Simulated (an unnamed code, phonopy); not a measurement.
# EuS (Fm-3m): thermal expansion from first principles, part 2 of 3

How much does EuS expand with temperature?

unnamed code; DFT PBE, scalar-relativistic, plane waves, PAW.

So far. Step 2 (A first coarse run): The start is under -2.6 GPa at this level and looks like a metal on this mesh.

The database entry behind the starting cell differs from later determinations by our own check (0.1 to 0.3 % short, probably kX units), so it need not match the best structure at ambient conditions.

### 4. Tight relaxation

The relaxation is repeated with tighter thresholds on force and stress, since phonons are sensitive to what is left; a change of mesh or smearing in the input moves the cell too.

input.yaml

```yaml
crystal:
  lattice:
    - [0.0, 2.925227976, 2.925227976]
    - [2.925227976, 0.0, 2.925227976]
    - [2.925227976, 2.925227976, 0.0]
  atoms:
    - { symbol: Eu, position: [0.0, 0.0, 0.0], spin: 7.39 }
    - { symbol: S, position: [0.5, 0.5, 0.5] }
kpoints:
  mp_grid: { grid: [12, 12, 12] }
hamiltonian:
  xc: pbe
scf:
  occupations: { method: gaussian, width: 0.15 }
output:
  forces: true
  stress: true
  eigenvalues: true
  populations: true
magnetization:
  spin_polarized: true
relax:
  adjacent_minimum: "off"
  f_tol: 0.001
  max_steps: 60
  cell: { stress_tol: 0.01 }
```

On the command line:

```sh
> dft run input.yaml --threads 4 --pin off --max-ram 8192MiB --backend cpu --events-out ev --progress --plain --runs-dir out
```

Numbers of over 12 decimals in the logs are rounded to 6 here.

Log:

```text
[...]
Crystal: 2 atoms, lattice volume = 50.062 Å³
Basis set: ecut = 420 eV, 941 PW (Γ), exchange–correlation on 60×60×60 points (8 copies of the dense FFT grid, shifted against one another)
Bands: 20, of which v1, the nominal top of the filled ones, is band 12 counted from 1 (11 counted from 0)
Symmetry: 48 space group operations
[...]
cell:  # Å, volume = 50.0274 Å³
    - [0, 2.924552, 2.924552]
    - [2.924552, 0, 2.924552]
    - [2.924552, 2.924552, 0]
  atoms:
    - { symbol: Eu, position: [0, 0, 0] }
    - { symbol: S, position: [0.5, 0.5, 0.5] }
--- Löwdin populations: 2 sites ---
  site symbol       q [e]    m [muB]
     0     Eu     16.7764     7.0442
     1      S      6.1894    -0.0983
  spilling = 0.001486 (of n_electrons = 23.000000)
[key lines of the parts left out:]
SCF converged after 7 iterations
Magnetization: 6.9606 μB (14.9803 up, 8.0197 down)
Free energy (F): -9672.916878 eV
Fermi energy:    11.009215 eV
P = ⅓ Tr σ = 0.0000 GPa (0.000 kbar)
```

Run time: 10 s. Hardware: 4 threads of Arm Neoverse V1, shared host; peak memory 0.46 GiB.

Little changed from the start: no atom moved by 0.005 Å and no cell edge by 0.1 %.

This step gave:

```
magnetization          : 6.961 μB
absolute magnetization : 7.091 μB
site moments           : 6.718, -0.05837 μB
pressure               : 3.31e-5 GPa
volume per atom        : 25.01 Å³
```

The residual pressure is 3.3e-5 GPa, small enough for phonons.

### 5. An input with a fault

This input was changed on purpose, to see how the program answers.

input.yaml

```yaml
crystal:
  lattice:
    - [0.0, 2.9245516345, 2.9245516345]
    - [2.9245516345, 0.0, 2.9245516345]
    - [2.9245516345, 2.9245516345, 0.0]
  atoms:
    - { symbol: Eu, position: [0.0, 0.0, 0.0], spin: 7.39 }
    - { symbol: S, position: [0.5, 0.5, 0.5] }
kpoints:
  mp_grid: { grid: [12, 12, 12] }
hamiltonian:
  xc: pbe
scf:
  occupations: { method: gaussian, width: 0.15 }
  max_iter: 80
output:
  eigenvalues: true
  populations: true
magnetization:
  spin_polarized: true
phonons:
  method: dfpt
  qmesh: [4, 4, 4]
  thermal_expansion: { tmax: 1000 }
```

Log:

```text
Error: YAML parse error: error: line 24 column 24: unknown field `tmax`, expected one of pressure
  --> <input>:24:24
   |
22 |   method: dfpt
23 |   qmesh: [4, 4, 4]
24 |   thermal_expansion: { tmax: 1000 }
   |                        ^ unknown field `tmax`, expected one of pressure
```

The job ended after 0.02 s (4 threads; peak memory 0.023 GiB).

The program refused the input before any cycle.

The program's message: “Error: YAML parse error: error: line 24 column 24: unknown field `tmax`, expected one of pressure
  --> <input>:24:24
   |
22 |   method: dfpt
23 |   qmesh: [4, 4, 4]
24 |   thermal_expansion: { tmax: …”

The fault put into the input: a key of another program.

### 6. The quasi-harmonic study

Thermal expansion follows from how the free energy of the vibrations (and of the electrons in a metal) changes with strain, so the program makes strained cells, their phonons and a fit in one run.

Edit input.yaml of step 5 so:

```diff
@@ -14,3 +14,2 @@
   occupations: { method: gaussian, width: 0.15 }
-  max_iter: 80
 output:
@@ -22,3 +21,4 @@
   method: dfpt
-  qmesh: [4, 4, 4]
-  thermal_expansion: { tmax: 1000 }
+  qmesh: [2, 2, 2]
+  temperatures: { t_max: 800.0, t_step: 50 }
+  thermal_expansion: {}
```

Log:

```text
[...]
Crystal: 2 atoms, lattice volume = 50.027 Å³
Basis set: ecut = 487.2 eV, 1243 PW (Γ), exchange–correlation on 60×60×60 points (8 copies of the dense FFT grid, shifted against one another)
Bands: 20, of which v1, the nominal top of the filled ones, is band 12 counted from 1 (11 counted from 0)
Symmetry: 48 space group operations
[...]
k-points: 72 of 1728
[...]
Starting moments: Σ|m| = 7.39 μB on 1 of 2 sites
[...]
SCF iter   1: F=—  HF=-9672.204297 eV  |F-HF|=—  |Δ(HF+E_count)|=         —  Δρ=3.70e-2 (↑3.70e-2 ↓2.38e-2)  dr2=8.62e-1  dr2_m=3.13e-1  M=6.790 μB ∫|m|=6.885 μB  β_m=0.30  ethr=3.10e-3  ⟨swp⟩=5.1  Hψ=13945  notcnv=0
[...]
SCF iter  15: F=-9672.920428 eV  HF=-9672.920428 eV  |F-HF|=0.00e0  |Δ(HF+E_count)|=  1.82e-12  Δρ=8.23e-8 (↑8.23e-8 ↓7.25e-9)  dr2=3.85e-12  dr2_m=7.24e-13  M=6.961 μB ∫|m|=7.091 μB  ethr=1.00e-12  ⟨swp⟩=9.3  Hψ=13980  notcnv=0
SCF 1 converged in 15 iterations: F = -9672.920428 eV  dr2 = 3.85e-12
[...]
relax step   1: F+E_penalty+E_count = -9672.92042789 eV  Δ(F+E_penalty+E_count) = +0.000e0 eV  max|allowed force component| = 6.015e-30 eV/Å  Δτ_max = 0.0000 Å  (15 SCF iters, accepted)
SCF converged after 15 iterations
Magnetization: 6.9607 μB (14.9804 up, 8.0196 down)
Absolute magnetization: 7.0914 μB (∫|ρ↑−ρ↓|, with the PAW one-centre terms)
[...]
Per-site moments (μB) at R_I (Å): [(6.718219, 1.206378), (-0.058336, 1.206378)]
Free energy (F): -9672.920428 eV
[...]
Internal energy: -9672.907312 eV  (E = F + TS)
E sigma→0 (E₀):  -9672.913870 eV
Entropy (-TS):   -0.013116 eV (-6.558 meV/atom)
Fermi energy:    11.008302 eV
[...]
--- Stress (GPa, compression-positive) ---
        0.012104      -0.000000      -0.000000
        0.000000       0.012104       0.000000
        0.000000       0.000000       0.012104
  P = ⅓ Tr σ = 0.0121 GPa (0.121 kbar)
--- Band table (eV; the first three rows and the last of 144) ---
  k-point 0 ↑: bands = [... 8 lower, 10.5382, 10.7131, 10.7131, 10.7131, 11.0823, 11.0823, 11.0823, 12.0568, ... 4 higher]
  k-point 1 ↑: bands = [... 8 lower, 10.5333, 10.6962, 10.6962, 10.7134, 10.9553, 10.9917, 10.9917, 12.1234, ... 4 higher]
  k-point 2 ↑: bands = [... 8 lower, 10.5210, 10.6589, 10.6589, 10.7143, 10.8141, 10.8508, 10.8508, 12.2745, ... 4 higher]
  k-point 71 ↓: bands = [... 8 lower, 13.2373, 13.2373, 15.1852, 15.2041, 15.2241, 15.2241, 15.3887, 15.6712, ... 4 higher]
── thermal expansion: 3 new cells, 3 in all ──
thermal expansion: relaxation of cell 2
thermal expansion: relaxation of cell 3
── thermal expansion: 2 new cells, 5 in all ──
thermal expansion: relaxation of cell 4
thermal expansion: lower-state search of cell 4
thermal expansion: electrons of cell 4
thermal expansion: phonons of cell 4
thermal expansion: relaxation of cell 5
thermal expansion: electrons of cell 1
thermal expansion: electrons of cell 2
thermal expansion: electrons of cell 3
thermal expansion: electrons of cell 5
thermal expansion: phonons of cell 5
── thermal expansion: 6 new cells, 11 in all ──
thermal expansion: relaxation of cell 6
thermal expansion: relaxation of cell 7
thermal expansion: relaxation of cell 8
thermal expansion: relaxation of cell 9
thermal expansion: relaxation of cell 10
thermal expansion: relaxation of cell 11
thermal expansion: electrons of cell 6
thermal expansion: electrons of cell 7
thermal expansion: electrons of cell 8
thermal expansion: electrons of cell 9
thermal expansion: electrons of cell 10
thermal expansion: electrons of cell 11
thermal expansion: phonons of cell 6
thermal expansion: phonons of cell 7
thermal expansion: phonons of cell 8
--- Relaxed structure (1 steps of the walk, 1 accepted, 0 SCFs on fresh bases) ---
  F+E_penalty+E_count = -9672.92042789 eV   max|allowed force component| = 6.015e-30 eV/Å
  atoms:
    - { symbol: Eu, position: [0.0, 0.0, 0.0] }
    - { symbol: S, position: [0.5, 0.5, 0.5] }
--- Thermal expansion: 11 cells in 3 rounds, 0 GPa ---
  no lower state was reached at cell 4
  without vibrations: a 4.13733, b 4.13733, c 4.13733 Å, V 50.0780 Å³, B 51.07 GPa
  at 0 K: a 4.14533, b 4.14533, c 4.14533 Å, V 50.3689 Å³, B 50.35 GPa
  zero-point expansion: a +0.193, b +0.193, c +0.193, V +0.581 %
      T/K        a/Å        b/Å        c/Å       V/Å³ | expansion of a, b, c, V (1e-6/K)   | that of V in the mean from 25 °C | C_P, C_V (J/mol K of the cell) | B_T, B_S (GPa)
     0.00    4.14533    4.14533    4.14533    50.3689 |    0.00    0.00    0.00    0.00 |   35.58 |     0.000     0.000 |    50.35    50.35
   100.00    4.14755    4.14755    4.14755    50.4499 |   11.48   11.48   11.48   34.44 |   45.52 |    34.553    34.374 |    49.83    50.09
   200.00    4.15339    4.15339    4.15339    50.6633 |   15.68   15.68   15.68   47.05 |   49.18 |    46.032    45.373 |    48.75    49.46
   298.15    4.16009    4.16009    4.16009    50.9090 |   17.02   17.02   17.02   51.05 |       - |    49.580    48.445 |    47.64    48.75
   350.00    4.16382    4.16382    4.16382    51.0458 |   17.46   17.46   17.46   52.37 |   51.80 |    50.769    49.381 |    47.04    48.36
   450.00    4.17124    4.17124    4.17124    51.3192 |   18.12   18.12   18.12   54.37 |   53.06 |    52.636    50.750 |    45.88    47.59
   550.00    4.17892    4.17892    4.17892    51.6031 |   18.64   18.64   18.64   55.92 |   54.13 |    54.165    51.774 |    44.72    46.79
   650.00    4.18681    4.18681    4.18681    51.8960 |   19.08   19.08   19.08   57.25 |   55.10 |    55.455    52.554 |    43.56    45.97
   750.00    4.19489    4.19489    4.19489    52.1973 |   19.51   19.51   19.51   58.52 |   56.00 |    56.604    53.182 |    42.40    45.13
   800.00    4.19901    4.19901    4.19901    52.3511 |   19.72   19.72   19.72   59.17 |   56.44 |    57.154    53.462 |    41.81    44.70
  the static fit leaves 0.002 meV an atom of the energies and, of the stresses, 0.000 GPa of each cell's largest along a strain (root mean squares over the cells), whose Pulay part it has at -0.032 GPa
  vibrations' free energy: its fit leaves 0.0001 meV an atom at the most
  the electrons' free energy at temperature is in it; its fit leaves 0.0045 meV an atom at the most
  free energies summed between the sampled wave vectors
  estimated error of the fitted expansion in any direction: up to 0.022e-6/K, at 800 K (an estimate, not a bound: it was exceeded on models of known expansion)
  by sums over the sampled wave vectors an expansion of the volume parts by up to 2.43e-6/K
  by a static energy of one degree less an expansion of the volume parts by up to 0.10e-6/K
  the FFT grids of the static calculations differ: 30 × 30 × 30, 32 × 32 × 32
--- Löwdin populations: 2 sites ---
  site symbol       q [e]    m [muB]
     0     Eu     16.7761     7.0441
     1      S      6.1896    -0.0982
  spilling = 0.001491 (of n_electrons = 23.000000)
```

The job ended after 17 min (4 threads; peak memory 2.6 GiB).

Numbers from this step:

- site moments: 6.718, -0.05834 μB
- pressure: 0.01210 GPa
- volume expansion coefficient at 298 K: 51.05 1e-6/K
- C_P at 298 K: 24.79 J/mol-atom/K
- entropy at 298 K: 37.32 J/mol-atom/K
- isothermal bulk modulus at 298 K: 47.64 GPa
- Grüneisen parameter at 298 K: 1.539
- volume at 298 K: 25.45 Å³/atom
- principal linear expansion coefficients at 298 K: 17.02, 17.02, 17.02 1e-6/K

Strained cells of the study; zero-point energy where phonons were solved; the pressures are stresses at a fixed cutoff and can carry an offset from the finite basis. Expansion cells, by row:

| cell | \|a\| (Å) | \|b\| (Å) | \|c\| (Å) | V (Å³/atom) | E - E_lowest (meV/atom) | pressure, compression positive (GPa) | gap (eV) | zero-point energy (meV/atom) |
| --- | --- | --- | --- | --- | --- | --- | --- | --- |
| 1 | 4.136 | 4.136 | 4.136 | 25.01 | 0 | -0.019 | - | - |
| 2 | 4.169 | 4.169 | 4.169 | 25.62 | 2.206 | -1.186 | - | - |
| 3 | 4.103 | 4.103 | 4.103 | 24.42 | 2.379 | 1.274 | - | - |
| 4 | 4.137 | 4.137 | 4.137 | 25.02 | 0.001 | -0.042 | - | 27.9 |
| 5 | 4.157 | 4.157 | 4.157 | 25.4 | 0.913 | -0.785 | - | 27.21 |
| 6 | 4.178 | 4.178 | 4.178 | 25.79 | 3.6 | -1.49 | - | 26.52 |
| 7 | 4.199 | 4.199 | 4.199 | 26.18 | 7.973 | -2.145 | - | 25.85 |
| 8 | 4.22 | 4.22 | 4.22 | 26.58 | 13.98 | -2.757 | - | 25.18 |
| 9 | 4.096 | 4.096 | 4.096 | 24.29 | 3.622 | 1.594 | - | - |
| 10 | 4.116 | 4.116 | 4.116 | 24.65 | 0.882 | 0.75 | - | - |
| 11 | 4.254 | 4.254 | 4.254 | 27.22 | 26.75 | -3.647 | - | - |

Quasi-harmonic; a, b, c are the run's own cell vectors. Expansion, by row:

| T (K) | a (Å) | b (Å) | c (Å) | alpha (deg) | beta (deg) | gamma (deg) | cell volume (Å³/cell) | alpha_a (1e-6/K) | alpha_b (1e-6/K) | alpha_c (1e-6/K) | alpha_V (1e-6/K) | C_P (J/mol-atom/K) | C_V (J/mol-atom/K) | S (J/mol-atom/K) | B_T (GPa) | B_S (GPa) | Grueneisen | extrapolation | fit error (1e-6/K) |
| --- | --- | --- | --- | --- | --- | --- | --- | --- | --- | --- | --- | --- | --- | --- | --- | --- | --- | --- | --- |
| 0 | 4.145 | 4.145 | 4.145 | 60 | 60 | 60 | 50.37 | 0 | 0 | 0 | 0 | 0 | 0 | 0 | 50.35 | 50.35 | - | 0 | 0 |
| 50 | 4.146 | 4.146 | 4.146 | 60 | 60 | 60 | 50.38 | 5.48 | 5.48 | 5.48 | 16.43 | 8.79 | 8.78 | 4.512 | 50.24 | 50.29 | 1.426 | 0 | 0 |
| 100 | 4.148 | 4.148 | 4.148 | 60 | 60 | 60 | 50.45 | 11.48 | 11.48 | 11.48 | 34.44 | 17.28 | 17.19 | 13.55 | 49.83 | 50.09 | 1.517 | 0 | 0 |
| 150 | 4.15 | 4.15 | 4.15 | 60 | 60 | 60 | 50.55 | 14.3 | 14.3 | 14.3 | 42.91 | 21.15 | 20.94 | 21.39 | 49.3 | 49.79 | 1.538 | 0 | 0.01 |
| 200 | 4.153 | 4.153 | 4.153 | 60 | 60 | 60 | 50.66 | 15.68 | 15.68 | 15.68 | 47.05 | 23.02 | 22.69 | 27.75 | 48.75 | 49.46 | 1.542 | 0 | 0.01 |
| 250 | 4.157 | 4.157 | 4.157 | 60 | 60 | 60 | 50.79 | 16.48 | 16.48 | 16.48 | 49.45 | 24.09 | 23.64 | 33.02 | 48.19 | 49.11 | 1.542 | 0 | 0.01 |
| 298.1 | 4.16 | 4.16 | 4.16 | 60 | 60 | 60 | 50.91 | 17.02 | 17.02 | 17.02 | 51.05 | 24.79 | 24.22 | 37.32 | 47.64 | 48.75 | 1.539 | 0 | 0.01 |
| 300 | 4.16 | 4.16 | 4.16 | 60 | 60 | 60 | 50.91 | 17.03 | 17.03 | 17.03 | 51.1 | 24.81 | 24.24 | 37.48 | 47.62 | 48.74 | 1.539 | 0 | 0.01 |
| 350 | 4.164 | 4.164 | 4.164 | 60 | 60 | 60 | 51.05 | 17.46 | 17.46 | 17.46 | 52.37 | 25.39 | 24.69 | 41.34 | 47.04 | 48.36 | 1.534 | 0 | 0.01 |
| 400 | 4.167 | 4.167 | 4.167 | 60 | 60 | 60 | 51.18 | 17.81 | 17.81 | 17.81 | 53.44 | 25.88 | 25.06 | 44.77 | 46.46 | 47.98 | 1.527 | 0 | 0.01 |
| 450 | 4.171 | 4.171 | 4.171 | 60 | 60 | 60 | 51.32 | 18.12 | 18.12 | 18.12 | 54.37 | 26.32 | 25.38 | 47.84 | 45.88 | 47.59 | 1.519 | 0 | 0.01 |
| 500 | 4.175 | 4.175 | 4.175 | 60 | 60 | 60 | 51.46 | 18.4 | 18.4 | 18.4 | 55.19 | 26.72 | 25.65 | 50.63 | 45.3 | 47.19 | 1.51 | 0 | 0.01 |
| 550 | 4.179 | 4.179 | 4.179 | 60 | 60 | 60 | 51.6 | 18.64 | 18.64 | 18.64 | 55.92 | 27.08 | 25.89 | 53.2 | 44.72 | 46.79 | 1.501 | 0 | 0.01 |
| 600 | 4.183 | 4.183 | 4.183 | 60 | 60 | 60 | 51.75 | 18.87 | 18.87 | 18.87 | 56.6 | 27.42 | 26.09 | 55.57 | 44.14 | 46.38 | 1.492 | 0 | 0.01 |
| 650 | 4.187 | 4.187 | 4.187 | 60 | 60 | 60 | 51.9 | 19.08 | 19.08 | 19.08 | 57.25 | 27.73 | 26.28 | 57.78 | 43.56 | 45.97 | 1.483 | 0 | 0.02 |
| 700 | 4.191 | 4.191 | 4.191 | 60 | 60 | 60 | 52.05 | 19.29 | 19.29 | 19.29 | 57.88 | 28.02 | 26.44 | 59.84 | 42.98 | 45.55 | 1.474 | 0 | 0.02 |
| 750 | 4.195 | 4.195 | 4.195 | 60 | 60 | 60 | 52.2 | 19.51 | 19.51 | 19.51 | 58.52 | 28.3 | 26.59 | 61.78 | 42.4 | 45.13 | 1.466 | 0 | 0.02 |
| 800 | 4.199 | 4.199 | 4.199 | 60 | 60 | 60 | 52.35 | 19.72 | 19.72 | 19.72 | 59.17 | 28.58 | 26.73 | 63.62 | 41.81 | 44.7 | 1.459 | 0 | 0.02 |

Table of expansion coefficient by temperature; values in 1e-6/K:

| temperature (K) | volume | principal 1 |
| --- | --- | --- |
| 0 | 0 | 0 |
| 50 | 16.4 | 5.48 |
| 100 | 34.4 | 11.5 |
| 150 | 42.9 | 14.3 |
| 200 | 47.0 | 15.7 |
| 250 | 49.5 | 16.5 |
| 298 | 51.0 | 17.0 |
| 300 | 51.1 | 17.0 |
| 350 | 52.4 | 17.5 |
| 400 | 53.4 | 17.8 |
| 450 | 54.4 | 18.1 |
| 500 | 55.2 | 18.4 |
| 550 | 55.9 | 18.6 |
| 600 | 56.6 | 18.9 |
| 650 | 57.2 | 19.1 |
| 700 | 57.9 | 19.3 |
| 750 | 58.5 | 19.5 |
| 800 | 59.2 | 19.7 |

At 298 K the volume expansion is 51.0 × 10⁻⁶/K and B_T is 47.6 GPa. The q-mesh is coarse, so this is a first estimate. The program raised the cutoff to 487.2 eV by itself: with no cutoff typed, the study takes about 1.16 times the default for its relaxations and scales it with the volume for the phonons.

### 7. Quasi-harmonic fit by phonopy

This step: DFT PBE, scalar-relativistic, plane waves, PAW (phonopy 4.10.0).

Numbers from this step:

```yaml
volume_expansion_coefficient_at_300_k: 51.03 1e-6/K
isothermal_bulk_modulus_at_300_k: 47.61 GPa
c_p_at_300_k: 24.90 J/mol-atom/K
grueneisen_parameter_at_300_k: 1.565
```

Energy (each curve on its own zero) against volume; values in meV/atom:

| volume (Å³/atom) | static | F at 0 K | F at 300 K | F at 800 K |
| --- | --- | --- | --- | --- |
| 25.025 | 0 | 1.57 | 4.13 | 10.1 |
| 25.402 | 0.91 | 1.7 | 3.02 | 6.07 |
| 25.790 | 3.6 | 3.6 | 3.63 | 3.68 |
| 26.181 | 7.97 | 7.19 | 5.91 | 2.92 |
| 26.578 | 14.0 | 12.4 | 9.78 | 3.7 |

Phonopy-qha, vinet fit of F(V) at each temperature. Qha vinet, by row:

| T (K) | fitted volume (Å³/atom) | alpha_V (1e-6/K) | B_T (GPa) | C_P (J/mol-atom/K) | Grueneisen |
| --- | --- | --- | --- | --- | --- |
| 100 | 25.23 | 32.81 | 49.82 | 17.09 | 1.453 |
| 150 | 25.27 | 42.23 | 49.29 | 21.23 | 1.525 |
| 200 | 25.33 | 46.78 | 48.74 | 23.14 | 1.55 |
| 250 | 25.39 | 49.33 | 48.17 | 24.19 | 1.56 |
| 300 | 25.46 | 51.03 | 47.61 | 24.9 | 1.565 |
| 350 | 25.52 | 52.32 | 47.03 | 25.45 | 1.57 |
| 400 | 25.59 | 53.39 | 46.46 | 25.93 | 1.573 |
| 450 | 25.66 | 54.31 | 45.88 | 26.36 | 1.576 |
| 500 | 25.73 | 55.14 | 45.29 | 26.75 | 1.578 |
| 550 | 25.8 | 55.89 | 44.71 | 27.11 | 1.578 |
| 600 | 25.87 | 56.58 | 44.12 | 27.44 | 1.577 |
| 650 | 25.95 | 57.25 | 43.53 | 27.75 | 1.576 |
| 700 | 26.02 | 57.9 | 42.94 | 28.04 | 1.575 |
| 750 | 26.1 | 58.56 | 42.35 | 28.32 | 1.574 |

Volume expansion coefficient against temperature; values in 1e-6/K:

| temperature (K) | phonopy-qha, Vinet | unnamed code's own study |
| --- | --- | --- |
| 100 | 32.8 | 34.4 |
| 150 | 42.2 | 42.9 |
| 200 | 46.8 | 47.0 |
| 250 | 49.3 | 49.5 |
| 300 | 51.0 | 51.1 |
| 350 | 52.3 | 52.4 |
| 400 | 53.4 | 53.4 |
| 450 | 54.3 | 54.4 |
| 500 | 55.1 | 55.2 |
| 550 | 55.9 | 55.9 |
| 600 | 56.6 | 56.6 |
| 650 | 57.2 | 57.2 |
| 700 | 57.9 | 57.9 |
| 750 | 58.6 | 58.5 |

The fit gives a volume expansion of 51.0 × 10⁻⁶/K at 300 K, against 51.0 at 298 K from the study itself, whose static fit uses more cells.

[end of part 2 of 3]

[Logs are printed without paths, hosts, clocks, repeated set-up lines and the standing remarks that a program may print on its own settings, such as how far it seeks lower states.]

[Hosts, paths, dates, database ids (printed as entryN), source tags and the programs' standing remarks are cut or masked in the printed files.]

[A step with changed settings may run another functional than the one named; its input shows which.]
